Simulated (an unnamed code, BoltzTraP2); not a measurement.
## SrGaGeH: band edges, effective masses and transport

How do electrons and holes move in SrGaGeH? Find the band edges, their curvature and the transport coefficients against doping.

Method: DFT LDA, scalar-relativistic, plane waves, PAW, in the unnamed code.

## 1. The structure

Symmetry: P3m1, No. 156, trigonal system. Conventional cell: a = 4.250 Å, b = 4.250 Å, c = 5.021 Å, α = 90.00°, β = 90.00°, γ = 120.00°. Nearest to Sr lie 3 H at 2.50 Å. Nearest to Ga lie 1 H at 1.76 Å and 3 Ge at 2.53 Å. Nearest to Ge lie 3 Ga at 2.53 Å. Nearest to H lie 1 Ga at 1.76 Å and 3 Sr at 2.50 Å. Farther neighbours are not listed.

## 2. A first look on a coarse mesh

A cheap first run: it tells metal from semiconductor and sets the mesh and the occupations of what follows.

input.yaml

```yaml
crystal:
  lattice:
    - [4.2502, 0.0, 0.0]
    - [-2.1251, 3.680781, 0.0]
    - [0.0, 0.0, 5.0207]
  atoms:
    - { symbol: Sr, position: [0.333333, 0.666667, 0.0] }
    - { symbol: Ga, position: [0.0, 0.0, 0.5567] }
    - { symbol: Ge, position: [0.666667, 0.333333, 0.4352] }
    - { symbol: H, position: [0.0, 0.0, 0.9067] }
kpoints:
  mp_grid: { grid: [6, 6, 4] }
hamiltonian:
  xc: lda
scf:
  occupations: { method: gaussian, width: 0.1 }
output:
  forces: true
  stress: true
  eigenvalues: true
```

On the command line:

```bash
$ dft run input.yaml --threads 2 --pin off --max-ram 5120MiB --backend cpu --events-out ev --progress --plain --runs-dir out
```

Numbers of over 12 decimals in the logs are rounded to 6 here.

The log of the run:

```text
Warning: the atoms were moved onto the symmetric positions of the space group found under crystal.symmetry.tolerance 1.0e-5 (fractional; no operation is sought that the atoms, as they stand in a round, miss by more than twice it, and no atom is moved by as much as it), and the run uses the moved positions. Before a round's move an operation carried an atom to 4.25e-6 Å from where it should land, the largest such dist [...]
Engine: dft, aarch64-unknown-linux-gnu
Pseudopotentials: kind: paw
Pseudopotential: Sr, paw, valence charge 10, recommended cutoff 420 eV (normal), Sr.paw
Pseudopotential: Ga, paw, valence charge 13, recommended cutoff 420 eV (normal), Ga.paw
Pseudopotential: Ge, paw, valence charge 14, recommended cutoff 420 eV (normal), Ge.paw
Pseudopotential: H, paw, valence charge 1, recommended cutoff 420 eV (normal), H.paw
Functional definition: SPW92
  exchange = slater_x
  correlation = pw_c
Crystal: 4 atoms, lattice volume = 78.544 Å³
Basis set: ecut = 420 eV, 1511 PW (Γ)
Bands: 23, of which v1, the nominal top of the filled ones, is band 19 counted from 1 (18 counted from 0)
Symmetry: 6 space group operations
Space group: P3m1 (ITA 156), of the structure as read, at distance tolerance 4.3e-5 Å
k-points: 24 of 144 (time reversal used)
Non-local potential: Sr, projectors of the file, l = 0: 3, l = 1: 2, l = 2: 2
Non-local potential: Ga, projectors of the file, l = 0: 2, l = 1: 2, l = 2: 3, l = 3: 1
Non-local potential: Ge, projectors of the file, l = 0: 2, l = 1: 2, l = 2: 3, l = 3: 1
Non-local potential: H, projectors of the file, l = 0: 2, l = 1: 1
PAW form: soft (Blöchl's): semilocal exchange-correlation on the pseudo side does not see the compensation charge
PAW frozen core: Sr, regenerated for the run's functional, and the local potential with it (the file was generated under x = pbe(κ = 0.804, μ = 0.219515), c = pbe(β = 0.066725))
PAW frozen core: Ga, regenerated for the run's functional, and the local potential with it (the file was generated under x = pbe(κ = 0.804, μ = 0.219515), c = pbe(β = 0.066725))
PAW frozen core: Ge, regenerated for the run's functional, and the local potential with it (the file was generated under x = pbe(κ = 0.804, μ = 0.219515), c = pbe(β = 0.066725))
PAW one-centre angular grid: Sr, 110 points (default); XC on 64 Gauss nodes
PAW one-centre angular grid: Ga, 590 points (default); XC on 64 Gauss nodes
PAW one-centre angular grid: Ge, 590 points (default); XC on 64 Gauss nodes
PAW one-centre angular grid: H, 110 points (default); XC on 64 Gauss nodes
Initial density: superposition of atomic densities (neutral atoms: chi_scale 0, normalization atom), corrected by the library's trained network
Initial wavefunctions: pseudopotential atomic-orbital guess
Functional: x = slater, c = lda
SCF iter   1: F=—  HF=-11384.785381 eV  |F-HF|=—  |Δ(HF+E_count)|=         —  Δρ=7.31e-3  dr2=2.78e-2  ethr=1.77e-3  ⟨swp⟩=7.0  Hψ=2874  notcnv=0
preconditioner: auto → Kerker (q_TF=auto, 2.417 Å⁻¹)  [metal: Δε(μ)=0.070 eV  Ē_g=17.701 eV  σ=0.100 eV  W_gap=0.38  n_scr=20 (ndim 8)  ℏωp=25.1 eV  f_vac=0.000  D(μ)=0.14/eV (n_scr^D=0)]
SCF iter   2: F=—  HF=-11384.778745 eV  |F-HF|=—  |Δ(HF+E_count)|=   6.64e-3  Δρ=3.85e-3  dr2=8.89e-3  ethr=7.32e-5  ⟨swp⟩=1.7  Hψ=777  notcnv=0
preconditioner: auto → Resta (q_TF=auto, 2.417 Å⁻¹)  ε∞=3.0  [insulator: Δε(μ)=0.112 eV  Ē_g=17.713 eV  σ=0.100 eV  W_gap=0.57  n_scr=20 (ndim 8)  ℏωp=25.1 eV  f_vac=0.000  D(μ)=0.12/eV (n_scr^D=0)  ε∞_Penn≈3.0]
SCF iter   3: F=—  HF=-11384.776345 eV  |F-HF|=—  |Δ(HF+E_count)|=   2.40e-3  Δρ=5.83e-4  dr2=3.52e-4  ethr=2.34e-5  ⟨swp⟩=2.3  Hψ=763  notcnv=0
SCF iter   4: F=—  HF=-11384.776279 eV  |F-HF|=—  |Δ(HF+E_count)|=   6.64e-5  Δρ=2.07e-4  dr2=3.57e-5  ethr=9.26e-7  ⟨swp⟩=2.0  Hψ=857  notcnv=0
SCF iter   5: F=—  HF=-11384.776278 eV  |F-HF|=—  |Δ(HF+E_count)|=   7.41e-7  Δρ=1.53e-4  dr2=1.32e-5  ethr=9.40e-8  ⟨swp⟩=2.0  Hψ=985  notcnv=0
SCF iter   6: F=—  HF=-11384.776264 eV  |F-HF|=—  |Δ(HF+E_count)|=   1.42e-5  Δρ=3.29e-5  dr2=1.03e-6  ethr=3.46e-8  ⟨swp⟩=2.0  Hψ=793  notcnv=0
SCF iter   7: F=—  HF=-11384.776264 eV  |F-HF|=—  |Δ(HF+E_count)|=   4.44e-8  Δρ=1.79e-5  dr2=2.96e-7  ethr=2.70e-9  ⟨swp⟩=2.0  Hψ=1009  notcnv=0
SCF iter   8: F=-11384.776264 eV  HF=-11384.776264 eV  |F-HF|=1.64e-8  |Δ(HF+E_count)|=   2.19e-7  Δρ=4.29e-6  dr2=1.94e-8  ethr=2.63e-10  ⟨swp⟩=6.2  Hψ=2561  notcnv=0
SCF 1 converged in 8 iterations: F = -11384.776264 eV  dr2 = 1.94e-8
  greatest PAW one-centre occupation: 0.998 electrons in one spin orbital (limit 2), on the Ge atom at site 2 (counted from 0), in its partial waves of l = 2
SCF converged after 8 iterations
Free energy (F): -11384.776264 eV
Harris-Foulkes:  -11384.776264 eV  (|F-HF|=1.64e-8)
Internal energy: -11384.775849 eV  (E = F + TS)
E sigma→0 (E₀):  -11384.776056 eV
Entropy (-TS):   -0.000415 eV (-0.104 meV/atom)
Fermi energy:    8.290761 eV
--- Per-component energies (eV) ---
  E_band       = -297.242134
  E_kinetic    = 486.383539
  E_local      = -5361.853172  (includes V_loc(G=0)·N_el)
  E_nonlocal   = 1053.481684
  E_hartree    = 2297.539149
  E_xc         = -324.828236
  E_vxc        = -297.580970  (∫ρ·V_xc dr)
  E_paw        = -6450.308565  (= ΣΔE_a)
  E_vpaw       = -772.745652  (= ΣTr[D̂ρ^β])
  E_aug_tail   = -0.000969  (compensation charges beyond the density's cutoff)
  E_ewald      = -3089.120220
  E_core_change = 3.930942  (= ΣΔE_core)
  E_smearing   = -0.000415  (= −TS)
  E_closure    = 0.000000  (closes the sum)
  Σ components = -11384.776264   (vs F -11384.776264, Δ=0.00e0)
--- Forces (eV/Å), atoms counted from 1 ---
  atom   1  Sr     0.00000000    -0.00000000    -0.01413084
  atom   2  Ga    -0.00000000     0.00000000     0.03153025
  atom   3  Ge     0.00000000    -0.00000000     0.02999865
  atom   4  H     -0.00000000    -0.00000000    -0.04742492
  max |Σ_I F_I| component: 2.68e-5 eV/Å
--- Stress (GPa, compression-positive) ---
       -4.539837       0.000000      -0.000000
        0.000000      -4.539837      -0.000000
       -0.000000      -0.000000      -4.164048
  P = ⅓ Tr σ = -4.4146 GPa (-44.146 kbar)
--- Band table (eV; the first three rows and the last of 24) ---
  k-point 0: bands = [... 15 lower, 3.3389, 6.3160, 7.6003, 7.6003, 8.7561, 11.5257, 11.5257, 12.1445]
  k-point 1: bands = [... 15 lower, 2.5241, 7.1013, 7.8158, 7.8158, 8.9019, 10.5404, 10.5404, 11.5675]
  k-point 2: bands = [... 15 lower, 1.8339, 8.1098, 8.1098, 8.2046, 8.3731, 9.9636, 9.9636, 11.0124]
  k-point 23: bands = [... 15 lower, 1.0435, 4.1005, 5.1252, 6.8254, 10.3355, 11.9134, 12.2509, 12.9493]
```

Run time: 2.1 s. Hardware: 2 threads of Arm Neoverse V2, shared host; peak memory 0.37 GiB.

A gap read on the k-mesh alone can miss the band edges.

This step gave:

```yaml
free_energy: -11384.7763 eV
energy_at_zero_smearing: -11384.7761 eV
pressure: -4.415 GPa
energy_per_atom: -2846.1940 eV
volume_per_atom: 19.64 Å³
vbm_k: 0, 0, -0.5
cbm_k: 0, 0, -0.5
gap_on_the_ground_state_mesh: 0.1685 eV
direct_gap_on_the_ground_state_mesh: 0.1685 eV
```

The cell starts stretched (-4.4 GPa), and the mesh shows a gap of 0.17 eV.

## 3. Relaxing the structure, k-mesh 9×9×8, smearing width 0.01 eV

Band edges move by tens of meV for each per cent of volume, so cell and ions are relaxed before anything is read from the bands.

input.yaml, the sections that differ from step 2:

```yaml
kpoints:
  mp_grid: { grid: [9, 9, 8] }
scf:
  occupations: { method: gaussian, width: 0.01 }
output:
  forces: true
  stress: true
  eigenvalues: true
  write_density: true
  write_potential: true
  elf: true
  volumetric_format: npy
relax:
  adjacent_minimum: "off"
  f_tol: 0.005
  max_steps: 80
  cell: { stress_tol: 0.05 }
# crystal, hamiltonian: as in step 2
```

The log of the run:

```text
[...]
Crystal: 4 atoms, lattice volume = 78.544 Å³
Basis set: ecut = 420 eV, 1511 PW (Γ)
Bands: 23, of which v1, the nominal top of the filled ones, is band 19 counted from 1 (18 counted from 0)
Symmetry: 6 space group operations
[...]
k-points: 81 of 648 (time reversal used)
[...]
SCF iter   1: F=—  HF=-11384.802618 eV  |F-HF|=—  |Δ(HF+E_count)|=         —  Δρ=7.36e-3  dr2=2.80e-2  ethr=1.77e-3  ⟨swp⟩=7.5  Hψ=10001  notcnv=0
[...]
SCF iter   7: F=-11384.793364 eV  HF=-11384.793364 eV  |F-HF|=5.00e-8  |Δ(HF+E_count)|=   7.06e-8  Δρ=5.62e-6  dr2=3.05e-8  ethr=2.63e-10  ⟨swp⟩=9.6  Hψ=14250  notcnv=0
SCF 1 converged in 7 iterations: F = -11384.793364 eV  dr2 = 3.05e-8
[...]
relax step   1: F+E_penalty+E_count = -11384.79336443 eV  Δ(F+E_penalty+E_count) = +0.000e0 eV  max|allowed force component| = 4.698e-2 eV/Å  Δτ_max = 0.0000 Å  P = -4.385 GPa  Ω = 78.544 Å³  (7 SCF iters, dr2 threshold 1.00e-7 eV, accepted)
Crystal: 4 atoms, lattice volume = 70.569 Å³
Basis set: ecut = 420 eV, 1347 PW (Γ)
[...]
iter 1 solved again at ethr=1.42e-4 eV; its pass at ethr=3.10e-3 eV (dr2=5.41e-2 eV) is discarded
[...]
SCF iter   7: F=-11384.874377 eV  HF=-11384.874377 eV  |F-HF|=5.74e-9  |Δ(HF+E_count)|=   2.86e-7  Δρ=8.55e-6  dr2=3.57e-8  ethr=1.05e-9  ⟨swp⟩=12.1  Hψ=16705  notcnv=0
SCF 2 converged in 7 iterations: F = -11384.874377 eV  dr2 = 3.57e-8
relax step   2: F+E_penalty+E_count = -11384.87437660 eV  Δ(F+E_penalty+E_count) = -8.101e-2 eV  max|allowed force component| = 4.075e-1 eV/Å  Δτ_max = 0.0785 Å  P = +0.864 GPa  Ω = 70.569 Å³  energy of the carried Pulay correction = +1.992e-3 eV  (7 SCF iters, dr2 threshold 4.00e-7 eV, accepted)
Crystal: 4 atoms, lattice volume = 71.491 Å³
Basis set: ecut = 420 eV, 1389 PW (Γ)
[...]
SCF iter   6: F=-11384.888476 eV  HF=-11384.888476 eV  |F-HF|=2.45e-7  |Δ(HF+E_count)|=   5.94e-7  Δρ=1.88e-5  dr2=2.10e-7  ethr=1.05e-9  ⟨swp⟩=13.0  Hψ=19707  notcnv=0
SCF 3 converged in 6 iterations: F = -11384.888476 eV  dr2 = 2.10e-7
relax step   3: F+E_penalty+E_count = -11384.88847588 eV  Δ(F+E_penalty+E_count) = -1.410e-2 eV  max|allowed force component| = 2.660e-1 eV/Å  Δτ_max = 0.0863 Å  P = -0.048 GPa  Ω = 71.491 Å³  energy of the carried Pulay correction = +1.751e-3 eV  (6 SCF iters, dr2 threshold 4.00e-7 eV, accepted)
[...]
relax step   4: F+E_penalty+E_count = -11384.89548350 eV  Δ(F+E_penalty+E_count) = -7.008e-3 eV  max|allowed force component| = 8.429e-2 eV/Å  Δτ_max = 0.0423 Å  P = -0.291 GPa  Ω = 71.740 Å³  energy of the carried Pulay correction = +1.687e-3 eV  (6 SCF iters, dr2 threshold 4.00e-7 eV, accepted)
[...]
relax step   5: F+E_penalty+E_count = -11384.89659068 eV  Δ(F+E_penalty+E_count) = -1.107e-3 eV  max|allowed force component| = 1.324e-2 eV/Å  Δτ_max = 0.0156 Å  P = +0.004 GPa  Ω = 71.270 Å³  energy of the carried Pulay correction = +1.809e-3 eV  (5 SCF iters, dr2 threshold 4.00e-7 eV, accepted)
[...]
relax step   6: F+E_penalty+E_count = -11384.89688437 eV  Δ(F+E_penalty+E_count) = -2.937e-4 eV  max|allowed force component| = 1.050e-2 eV/Å  Δτ_max = 0.0045 Å  P = +0.002 GPa  Ω = 71.375 Å³  energy of the carried Pulay correction = +1.781e-3 eV  (4 SCF iters, dr2 threshold 1.69e-7 eV, accepted)
[...]
relax step   7: F+E_penalty+E_count = -11384.89693415 eV  Δ(F+E_penalty+E_count) = -4.978e-5 eV  max|allowed force component| = 2.423e-3 eV/Å  Δτ_max = 0.0026 Å  P = +0.002 GPa  Ω = 71.426 Å³  energy of the carried Pulay correction = +1.768e-3 eV  (5 SCF iters, dr2 threshold 2.51e-8 eV, accepted)
[...]
SCF iter   6: F=-11384.895343 eV  HF=-11384.895343 eV  |F-HF|=3.64e-12  |Δ(HF+E_count)|=   1.05e-9  Δρ=3.04e-7  dr2=1.42e-11  ethr=1.00e-12  ⟨swp⟩=5.3  Hψ=11574  notcnv=0
SCF 8 converged in 6 iterations: F = -11384.895343 eV  dr2 = 1.42e-11
relax step   8: F+E_penalty+E_count = -11384.89534330 eV  Δ(F+E_penalty+E_count) = +1.591e-3 eV  max|allowed force component| = 1.981e-3 eV/Å  Δτ_max = 0.0000 Å  P = -0.006 GPa  Ω = 71.426 Å³  stress off target by 7.33e-3 GPa  SCF on the basis re-selected at this cell (its energy is not comparable with the rows above)  (6 SCF iters)
basis re-selected at this cell: Δ(F+E_penalty+E_count) = +1.591e-3 eV, ΔP = -0.007 GPa vs the last step (what re-selecting the basis moved, of the pressure what is left beyond the Pulay correction that the steps carried, after the strain that the cell walked since its last selection, with what the two solves' SCF thresholds leave and, on support functions, any second-order correction that the steps lacked; it is no measure of the basis error at this ecutwfc). The dense FFT grid was sized anew with the basis: this SCF ran on 30×30×32 points, the steps before it on 30×30×36, so part of this shift can come from that change (see relax.cell in the input reference). [rest of the remark cut]
SCF converged after 6 iterations
Free energy (F): -11384.895343 eV
[...]
Internal energy: -11384.895343 eV  (E = F + TS)
E sigma→0 (E₀):  -11384.895343 eV
Fermi energy:    9.550847 eV
[...]
--- Forces (eV/Å), atoms counted from 1 ---
  atom   1  Sr    -0.00000000     0.00000000    -0.00059931
  atom   2  Ga     0.00000000    -0.00000000    -0.00197812
  atom   3  Ge    -0.00000000     0.00000000     0.00139422
  atom   4  H      0.00000000     0.00000000     0.00119363
  max |Σ_I F_I| component: 1.04e-5 eV/Å
--- Stress (GPa, compression-positive) ---
       -0.007332       0.000000      -0.000000
        0.000000      -0.007332      -0.000000
       -0.000000      -0.000000      -0.002770
  P = ⅓ Tr σ = -0.0058 GPa (-0.058 kbar)
--- Band table (eV; the first three rows and the last of 81) ---
  k-point 0: bands = [... 15 lower, 4.4716, 7.4577, 8.4965, 8.4965, 9.9897, 12.7192, 12.7192, 13.5517]
  k-point 1: bands = [... 15 lower, 4.1542, 7.7311, 8.5652, 8.5652, 10.0837, 12.2305, 12.2305, 13.4738]
  k-point 2: bands = [... 15 lower, 3.5013, 8.3024, 8.7540, 8.7540, 10.2552, 11.6002, 11.6002, 12.8381]
  k-point 80: bands = [... 15 lower, 1.8900, 4.9574, 6.0147, 7.8204, 11.7459, 13.3559, 13.7488, 14.3289]
--- Relaxed structure (7 steps of the walk, 7 accepted, 1 SCFs on fresh bases) ---
  F+E_penalty+E_count = -11384.89534330 eV   max|allowed force component| = 1.981e-3 eV/Å   (the final SCF, on the basis selected at the relaxed cell)
  cell:  # Å, volume = 71.4262 Å³
    - [4.152847, 0, -3.835469649906499e-17]
    - [-2.076423, 3.596471, 1.91773482495325e-17]
    - [-4.530785120471161e-17, 0, 4.782279]
  atoms:
    - { symbol: Sr, position: [0.333333, 0.666667, -0.00388553] }
    - { symbol: Ga, position: [-4.872453461360756e-19, 0, 0.553483] }
    - { symbol: Ge, position: [0.666667, 0.333333, 0.433927] }
    - { symbol: H, position: [1.2683972521269773e-18, 0, 0.915076] }
```

Elapsed: 66 s, on 2 threads; peak memory 0.48 GiB.

Relaxation path:

```tsv
step	energy less that of the first step (eV)	largest force component (eV/Å)	pressure (GPa)	volume (Å³)
1	0.0000	0.0470	-4.39	78.54
2	-0.0810	0.4075	0.86	70.57
3	-0.0951	0.2660	-0.05	71.49
4	-0.1021	0.0843	-0.29	71.74
5	-0.1032	0.0132	0.00	71.27
6	-0.1035	0.0105	0.00	71.38
7	-0.1036	0.0024	0.00	71.43
8*	-0.1020	0.0020	-0.01	71.43
```

Relaxation steps marked * repeat the geometry before them on a plane-wave basis chosen anew for their cell, so energy and pressure can jump there.

Forces are held to the 6 operations that the run works with; a distortion that breaks them can't arise in this run.

```tsv
conventional cell, symmetrised	before	after	change
a (Å)	4.250	4.153	-2.3 %
b (Å)	4.250	4.153	-2.3 %
c (Å)	5.021	4.782	-4.7 %
volume (Å³/atom)	19.64	17.86	-9.1 %
```

The atoms that moved most (Å, as changes of fractional coordinates times the final cell):

```tsv
atom	dx	dy	dz	length
H4	0.000	0.000	0.040	0.040
Sr1	0.000	0.000	-0.019	0.019
Ga2	0.000	0.000	-0.015	0.015
Ge3	0.000	0.000	-0.006	0.006
```

This step gave:

- free energy: -11384.8953 eV
- pressure: -0.005812 GPa
- energy per atom: -2846.2238 eV
- volume per atom: 17.86 Å³
- CBM k: 0, 0.4444, -0.125
- gap on the ground-state mesh: 0.3479 eV
- direct gap on the ground-state mesh: 0.4612 eV

Electrostatic potential energy in the ac plane at fractional y = 0.000, with atoms of Ga and H within 0.2 Å of it. With pseudopotentials it is smooth inside the atoms' cores, unlike the true potential.

Ten even steps from '0' (-15 eV) to '9' (12 eV), each cell a mean:
```
03898877789971
03898877889971
47899988899986
56899999999876
01479999998731
00168999998500
00048999997300
00058988997300
00368888888610
23689988899852
78899988999987
99999999999999
99999988999999
99999888889999
99998877789999
68998776789997
```
Columns run along a (4.2 Å; values clipped at the 3rd and 97th percentile), rows up along c (4.8 Å). Atoms in or near the plane, at fractional coordinates: Ga at (0.00, 0.55), H at (0.00, 0.92).

ELF in the ac plane at fractional y = 0.000, with atoms of Ga and H within 0.2 Å of it. It is the smooth field of the valence electrons, not physical close to the nuclei.

Ten even steps from '_' (0.46 × 1e-1) to '@' (9.96 × 1e-1), each cell a mean:
```
@@@@%%--____..::..____==@@@@
@@@@%%--____________..++@@@@
%%%%**--____________..==##%%
====--::..__________::--====
....::::--::::::::::--::::..
____::::======--====--::..__
..__..::==++======++--::____
____..--==++======++==::____
__..::--++++======++==--::..
::::::--++++======++==--::::
::::::--============----::::
....::::::----------::::....
__________..........________
::..____________________....
##**--______....______..==##
@@@@**..____::::..____::%%@@
```
Columns run along a (4.2 Å), rows up along c (4.8 Å). Atoms in or near the plane, at fractional coordinates: Ga at (0.00, 0.55), H at (0.00, 0.92).

Valence density in the ac plane at fractional y = 0.000, with atoms of Ga and H within 0.2 Å of it. It is the smooth field of the valence electrons, not physical close to the nuclei.

Ten steps, logarithmic in the rise over the least value, from '_' (0 e/Å³) to '@' (39 e/Å³), each cell a mean:
```
--::____________________..::
--::..__________________..::
::..____________________....
....____________________....
--::..__________________..::
##++::..______________..--++
@@##--..____________....++%%
@@##--..____________....==%%
++--....______________..::==
::....__________________....
____________________________
____________________________
____________________________
____________________________
____________________________
....______________________..
```
Columns run along a (4.2 Å), rows up along c (4.8 Å). Atoms in or near the plane, at fractional coordinates: Ga at (0.00, 0.55), H at (0.00, 0.92).

## 4. Relaxation, k-mesh 12×12×8, smearing width 0.02 eV

This relaxation starts from the cell in which the run before ended, with a plane-wave basis chosen for that cell.

input.yaml, the sections that differ from step 3:

```yaml
crystal:
  lattice:
    - [4.1528468857, 0.0, 0.0]
    - [-2.0764234429, 3.5964709011, 0.0]
    - [0.0, 0.0, 4.7822794829]
  atoms:
    - { symbol: Sr, position: [0.3333333333, 0.6666666667, -0.0038855272] }
    - { symbol: Ga, position: [0.0, 0.0, 0.5534825398] }
    - { symbol: Ge, position: [0.6666666667, 0.3333333333, 0.4339272938] }
    - { symbol: H, position: [0.0, 0.0, 0.9150756936] }
kpoints:
  mp_grid: { grid: [12, 12, 8] }
scf:
  occupations: { method: gaussian, width: 0.02 }
# hamiltonian, output, relax: as in step 3
```

The log of the run:

```text
[...]
Crystal: 4 atoms, lattice volume = 71.426 Å³
Basis set: ecut = 420 eV, 1389 PW (Γ)
Bands: 23, of which v1, the nominal top of the filled ones, is band 19 counted from 1 (18 counted from 0)
Symmetry: 6 space group operations
[...]
k-points: 131 of 1152 (time reversal used)
[...]
--- Relaxed structure (1 steps of the walk, 1 accepted, 1 SCFs on fresh bases) ---
[...]
cell:  # Å, volume = 71.4262 Å³
    - [4.152847, 2.8867452203066584e-11, 0.0]
    - [-2.076423, 3.596471, 0.0]
    - [0.0, 0.0, 4.7822794829]
  atoms:
    - { symbol: Sr, position: [0.333333, 0.666667, -0.00388553] }
    - { symbol: Ga, position: [0.0, 0.0, 0.5534825398] }
    - { symbol: Ge, position: [0.666667, 0.333333, 0.433927] }
    - { symbol: H, position: [0.0, 0.0, 0.9150756936] }
[key lines of the parts left out:]
SCF converged after 5 iterations
Free energy (F): -11384.896722 eV
Fermi energy:    9.546399 eV
P = ⅓ Tr σ = 0.0022 GPa (0.022 kbar)
```

The job ended after 24 s (2 threads; peak memory 0.53 GiB).

Little changed from the start: no atom moved by 0.005 Å and no cell edge by 0.1 %.

This step gave:

* free energy: -11384.8967 eV
* pressure: 0.002159 GPa
* energy per atom: -2846.2242 eV
* CBM k: 0, -0.5, 0
* gap on the ground-state mesh: 0.3395 eV
* direct gap on the ground-state mesh: 0.4608 eV

For the gap on the ground-state mesh, step 3 gave 0.348 eV; this run, with k-mesh 12×12×8 and smearing width 0.02 eV, gives 0.340 eV.

[end of part 1 of 3]

[Launcher and loader lines and one remark on files are left out of these logs.]

[Logs are printed without paths, hosts, clocks, repeated set-up lines and the standing remarks that a program may print on its own settings, such as how far it seeks lower states.]

[Hosts, paths, dates, database ids (printed as entryN), source tags and the programs' standing remarks are cut or masked in the printed files.]
